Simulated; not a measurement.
## Dielectric function and optical constants of AgI

Aim: the dielectric function of AgI, and the optical constants that follow from it. The cell comes from an older database entry, whose edges can differ from later determinations, mostly by under a per cent.

Method: DFT, PBE, plane-wave PAW, default files, scalar-relativistic, independent-particle optical response without local fields.

The database entry behind the starting cell differs from later determinations by our own check (about 0.3 % short), so it need not match the best structure at ambient conditions.

### 1. The starting structure

Symmetry: F-43m, No. 216, cubic system. The conventional cell has a = 6.473 Å, b = 6.473 Å, c = 6.473 Å, α = 90.00°, β = 90.00°, γ = 90.00°. I has 4 Ag at 2.80 Å nearest. Nearest to Ag lie 4 I at 2.80 Å. Farther neighbours and most contacts between anions are not listed.

Coordinates:

```cif
data_structure
_symmetry_space_group_name_H-M 'F-43m'
_symmetry_Int_Tables_number 216
_cell_length_a 6.4730
_cell_length_b 6.4730
_cell_length_c 6.4730
_cell_angle_alpha 90.000
_cell_angle_beta 90.000
_cell_angle_gamma 90.000
_cell_volume 271.22
loop_
_atom_site_label
_atom_site_type_symbol
_atom_site_symmetry_multiplicity
_atom_site_Wyckoff_symbol
_atom_site_fract_x
_atom_site_fract_y
_atom_site_fract_z
_atom_site_occupancy
I1 I 4 c 0.25000 0.25000 0.25000 1
Ag1 Ag 4 a 0.00000 0.00000 0.00000 1
```

### 2. Ground state and bands

The self-consistent density comes first; it also tells whether there is a gap, which decides the occupations and the need for a Drude term.

This step: DFT, PBE, plane-wave PAW, default files, scalar-relativistic, ground state.

File input.yaml:

```yaml
crystal:
  lattice:
    - [0.0, 3.2365, 3.2365]
    - [3.2365, 0.0, 3.2365]
    - [3.2365, 3.2365, 0.0]
  atoms:
    - { symbol: I, position: [0.75, 0.75, 0.75] }
    - { symbol: Ag, position: [0.0, 0.0, 0.0] }
kpoints:
  mp_grid: { grid: [6, 6, 6] }
  band_path:
    path:
      - [[0.0, 0.0, 0.0], [0.5, 0.0, 0.5], [0.5, 0.25, 0.75], [0.375, 0.375, 0.75], [0.0, 0.0, 0.0], [0.5, 0.5, 0.5], [0.625, 0.25, 0.625], [0.5, 0.25, 0.75], [0.5, 0.5, 0.5], [0.375, 0.375, 0.75]]
      - [[0.625, 0.25, 0.625], [0.5, 0.0, 0.5]]
    npoints: 6
scf:
  occupations: { method: fermi_dirac, width: 0.05 }
  n_extra_bands: 6
hamiltonian:
  xc: pbe
  pseudopotentials: { kind: paw }
output:
  forces: true
  stress: true
  populations: true
  write_bands: true
  write_density: true
  write_potential: true
  elf: true
  volumetric_format: npy
```

Command:

```
$ dft run input.yaml --threads 4 --pin off --max-ram 8192MiB --backend cpu --events-out ev --progress --plain --runs-dir out
```

Numbers of over 12 decimals in the logs are rounded to 6 here.

What it wrote:

```text
scf.n_extra_bands = 6 over 18 filled bands (N_el = 36.0): the run solves 24 bands
Engine: dft, x86_64-unknown-linux-gnu
Pseudopotentials: kind: paw
Pseudopotential: I, paw, valence charge 17, recommended cutoff 420 eV (normal), I.paw
Pseudopotential: Ag, paw, valence charge 19, recommended cutoff 420 eV (normal), Ag.paw
Functional definition: PBE
  parameter kappa = 0.804
  parameter beta = 0.066725
  exchange = pbe_x(kappa = kappa, mu = beta*pi^2/3)
  correlation = pbe_c(beta = beta)
Crystal: 2 atoms, lattice volume = 67.804 Å³
Basis set: ecut = 420 eV, 1363 PW (Γ), exchange–correlation on 64×64×64 points (8 copies of the dense FFT grid, shifted against one another)
Bands: 24, of which v1, the nominal top of the filled ones, is band 18 counted from 1 (17 counted from 0)
Symmetry: 24 space group operations
Space group: F-43m (ITA 216), of the structure as read, at distance tolerance 4.1e-5 Å
k-points: 16 of 216 (time reversal used)
Non-local potential: I, projectors of the file, l = 0: 2, l = 1: 2, l = 2: 2, l = 3: 2
Non-local potential: Ag, projectors of the file, l = 0: 3, l = 1: 2, l = 2: 2, l = 3: 1
PAW form: soft (Blöchl's): semilocal exchange-correlation on the pseudo side does not see the compensation charge
PAW one-centre angular grid: I, 590 points (default); XC on 64 Gauss nodes
PAW one-centre angular grid: Ag, 590 points (default); XC on 64 Gauss nodes
Initial density: superposition of atomic densities (neutral atoms: chi_scale 0, normalization atom), corrected by the library's trained network
Initial wavefunctions: pseudopotential atomic-orbital guess
Functional: x = pbe(κ = 0.804, μ = 0.219515), c = pbe(β = 0.066725)
SCF iter   1: F=—  HF=-15103.973933 eV  |F-HF|=—  |Δ(HF+E_count)|=         —  Δρ=9.29e-4  dr2=1.08e-3  ethr=1.77e-3  ⟨swp⟩=6.1  Hψ=1884  notcnv=0  defer=1
preconditioner: auto → none  [insulator: Δε(μ)=1.337 eV  Ē_g=11.066 eV  σ=0.050 eV  W_gap=1.00  n_scr=14 (ndim 8)  ℏωp=19.1 eV  f_vac=0.216  D(μ)=0.00/eV (n_scr^D=0)  ε∞_Penn≈4.0]
SCF iter   2: F=—  HF=-15103.973839 eV  |F-HF|=—  |Δ(HF+E_count)|=   9.40e-5  Δρ=7.19e-4  dr2=3.21e-4  ethr=3.01e-6  ⟨swp⟩=3.2  Hψ=786  notcnv=0  defer=13
SCF iter   3: F=—  HF=-15103.973843 eV  |F-HF|=—  |Δ(HF+E_count)|=   3.99e-6  Δρ=2.43e-4  dr2=3.41e-5  ethr=8.92e-7  ⟨swp⟩=2.0  Hψ=632  notcnv=0  defer=13
SCF iter   4: F=—  HF=-15103.973879 eV  |F-HF|=—  |Δ(HF+E_count)|=   3.66e-5  Δρ=1.09e-4  dr2=6.83e-6  ethr=9.46e-8  ⟨swp⟩=2.0  Hψ=486  notcnv=0  defer=13
SCF iter   5: F=—  HF=-15103.973895 eV  |F-HF|=—  |Δ(HF+E_count)|=   1.54e-5  Δρ=2.39e-5  dr2=3.22e-7  ethr=1.90e-8  ⟨swp⟩=2.0  Hψ=505  notcnv=0  defer=13
SCF iter   6: F=-15103.973895 eV  HF=-15103.973895 eV  |F-HF|=1.61e-8  |Δ(HF+E_count)|=   8.96e-7  Δρ=3.11e-6  dr2=8.86e-9  ethr=2.78e-10  ⟨swp⟩=13.2  Hψ=2857  notcnv=0
SCF 1 converged in 6 iterations: F = -15103.973895 eV  dr2 = 8.86e-9
  greatest PAW one-centre occupation: 1.000 electrons in one spin orbital (limit 2), on the Ag atom at site 1 (counted from 0), in its partial waves of l = 0
NSCF: frozen V_eff on 62 k-points
SCF converged after 6 iterations
Free energy (F): -15103.973895 eV
Harris-Foulkes:  -15103.973895 eV  (|F-HF|=1.61e-8)
Internal energy: -15103.973895 eV  (E = F + TS)
E sigma→0 (E₀):  -15103.973895 eV
Entropy (-TS):   -0.000000 eV (-0.000 meV/atom)
Fermi energy:    7.657890 eV
--- Per-component energies (eV) ---
  E_band       = -775.750264
  E_kinetic    = 717.280673
  E_local      = -5488.003980  (includes V_loc(G=0)·N_el)
  E_nonlocal   = -8.102797
  E_hartree    = 2598.656991
  E_xc         = -311.756046
  E_vxc        = -361.895314  (∫ρ·V_xc dr)
  E_paw        = -8721.040369  (= ΣΔE_a)
  E_vpaw       = -832.349427  (= ΣTr[D̂ρ^β])
  E_aug_tail   = 0.000282  (compensation charges beyond the density's cutoff)
  E_ewald      = -3891.008651
  E_smearing   = -0.000000  (= −TS)
  E_closure    = 0.000000  (closes the sum)
  Σ components = -15103.973895   (vs F -15103.973895, Δ=0.00e0)
--- Forces (eV/Å), atoms counted from 1 ---
  atom   1  I      0.00000000    -0.00000000    -0.00000000
  atom   2  Ag    -0.00000000     0.00000000     0.00000000
  max |Σ_I F_I| component: 9.25e-18 eV/Å
--- Stress (GPa, compression-positive) ---
        2.242349       0.000000      -0.000000
       -0.000000       2.242349       0.000000
       -0.000000       0.000000       2.242349
  P = ⅓ Tr σ = 2.2423 GPa (22.423 kbar)
--- Band table (eV; the first three rows and the last of 16) ---
  k-point 0: bands = [... 14 lower, 3.8452, 6.9579, 6.9579, 6.9579, 8.2970, 12.7087, 12.7087, 12.7087, ... 2 higher]
  k-point 1: bands = [... 14 lower, 3.8401, 5.9152, 6.7676, 6.7676, 9.1878, 12.4597, 12.9903, 12.9903, ... 2 higher]
  k-point 2: bands = [... 14 lower, 3.8531, 4.6165, 6.4035, 6.4035, 9.7031, 13.2328, 13.2328, 13.2658, ... 2 higher]
  k-point 15: bands = [... 14 lower, 4.1036, 4.1039, 4.8780, 5.2686, 11.4444, 11.5127, 14.2752, 14.4347, ... 2 higher]
--- Löwdin populations: 2 sites ---
  site symbol       q [e]
     0      I     17.3322
     1     Ag     18.5313
  spilling = 0.003790 (of n_electrons = 36.000000)
```

The job ended after 1.3 s (4 threads of Intel Xeon Platinum 8559C (Emerald Rapids), shared host; peak memory 0.6 GiB).

This step gave:

| Quantity | Value |
| --- | --- |
| free energy | -15103.9739 eV |
| Fermi energy | 7.658 eV |
| gap by band count | 1.339 eV |
| electrons | 36 |
| symmetry operations | 24 |
| pressure | 2.242 GPa |
| volume | 67.80 Å³ |
| gap on the path | 1.339 eV |
| least direct gap on the path | 1.339 eV |

There is a gap, 1.34 eV on the path, so no carriers' term is needed. The cell is left with a pressure of 2.2 GPa, as it stands unrelaxed at this level.

Electronic bands along the path, in eV, zero at the Fermi level; v1 is the highest filled band, c1 the lowest empty one:

```
    point     v4     v3     v2     v1    c1    c2    c3    c4
        Γ  -3.81  -0.70  -0.70  -0.70  0.64  5.05  5.05  5.05
  halfway  -3.77  -2.20  -1.63  -1.63  2.70  3.59  6.53  6.53
        X  -3.69  -3.34  -2.52  -2.52  2.89  3.15  7.83  8.99
  halfway  -3.61  -3.50  -2.69  -2.42  3.46  3.54  7.13  7.32
        W  -3.58  -3.49  -2.88  -2.36  4.09  4.52  5.71  6.38
  halfway  -3.66  -3.51  -2.79  -2.27  3.64  4.35  6.29  6.79
        K  -3.78  -3.53  -2.73  -2.15  3.23  4.31  7.00  7.38
  halfway  -3.78  -2.59  -1.86  -1.10  2.60  4.82  5.40  5.70
        Γ  -3.81  -0.70  -0.70  -0.70  0.64  5.05  5.05  5.05
  halfway  -3.82  -2.43  -1.07  -1.07  1.91  5.02  5.51  5.51
        L  -3.78  -3.66  -1.44  -1.44  2.06  5.54  5.54  6.53
  halfway  -3.79  -3.59  -2.15  -1.70  2.94  4.81  6.18  6.44
        U  -3.78  -3.53  -2.73  -2.15  3.23  4.31  7.00  7.38
  halfway  -3.66  -3.51  -2.79  -2.27  3.64  4.35  6.29  6.79
        W  -3.58  -3.49  -2.88  -2.36  4.09  4.52  5.71  6.38
  halfway  -3.77  -3.56  -2.28  -1.82  3.20  4.72  5.83  6.92
        L  -3.78  -3.66  -1.44  -1.44  2.06  5.54  5.54  6.53
  halfway  -3.79  -3.59  -2.15  -1.70  2.94  4.81  6.18  6.44
        K  -3.78  -3.53  -2.73  -2.15  3.23  4.31  7.00  7.38
jump to U  -3.78  -3.53  -2.73  -2.15  3.23  4.31  7.00  7.38
  halfway  -3.65  -3.47  -2.62  -2.41  3.06  3.46  7.47  8.30
        X  -3.69  -3.34  -2.52  -2.52  2.89  3.15  7.83  8.99
```

Electrostatic potential energy in the ac plane of a cell with a along [110], b along [-110] and c along [001] of the cube at fractional y = 0.000, with atoms of I and Ag within 0.2 Å of it. With pseudopotentials it is smooth inside the atoms' cores, unlike the true potential.

Ten even steps from '0' (-27 eV) to '9' (12 eV), each cell a mean:
```
00489999996100048999999610
13689999998411368999999841
67899999999866789999999986
99999999999999999999999999
99999999999999999999999999
99999999999999999999999999
99999999999999999999999999
99999999999999999999999999
99999999999999999999999999
99999888999999999988899999
99998655789999999865578999
99985454479999998545447999
99974798458999997479845899
99964899558999996489955899
88874587468888887458746888
35786444578643578644457864
01588777887300158877788730
00389999986100038999998610
```

ELF in the ac plane of a cell with a along [110], b along [-110] and c along [001] of the cube at fractional y = 0.000, with atoms of I and Ag within 0.2 Å of it. It is the smooth field of the valence electrons, not physical close to the nuclei.

Ten even steps from '0' (0.00) to '9' (0.79), each cell a mean:
```
97421222123689742122212368
65321000112466532100011246
33210000012233321000001223
11110000001111111000000111
10000000000011000000000001
00000000000000000000000000
00000000000000000000000000
00000111000000000011100000
00012344310000001234431000
00146788752000014678875200
00478888885200047888888520
01688766787300168876678730
02687433688410268743368841
12587433587311258743358731
22377544785222237754478522
43247777862244324777786224
76325888732577632588873257
97522576423699752257642369
```

(Continued in part 2 of 2.)

[Logs are printed without paths, hosts, clocks, repeated set-up lines and the standing remarks that a program may print on its own settings, such as how far it seeks lower states.]

[Hosts, paths, dates, database ids (printed as entryN), source tags and the programs' standing remarks are cut or masked in the printed files.]
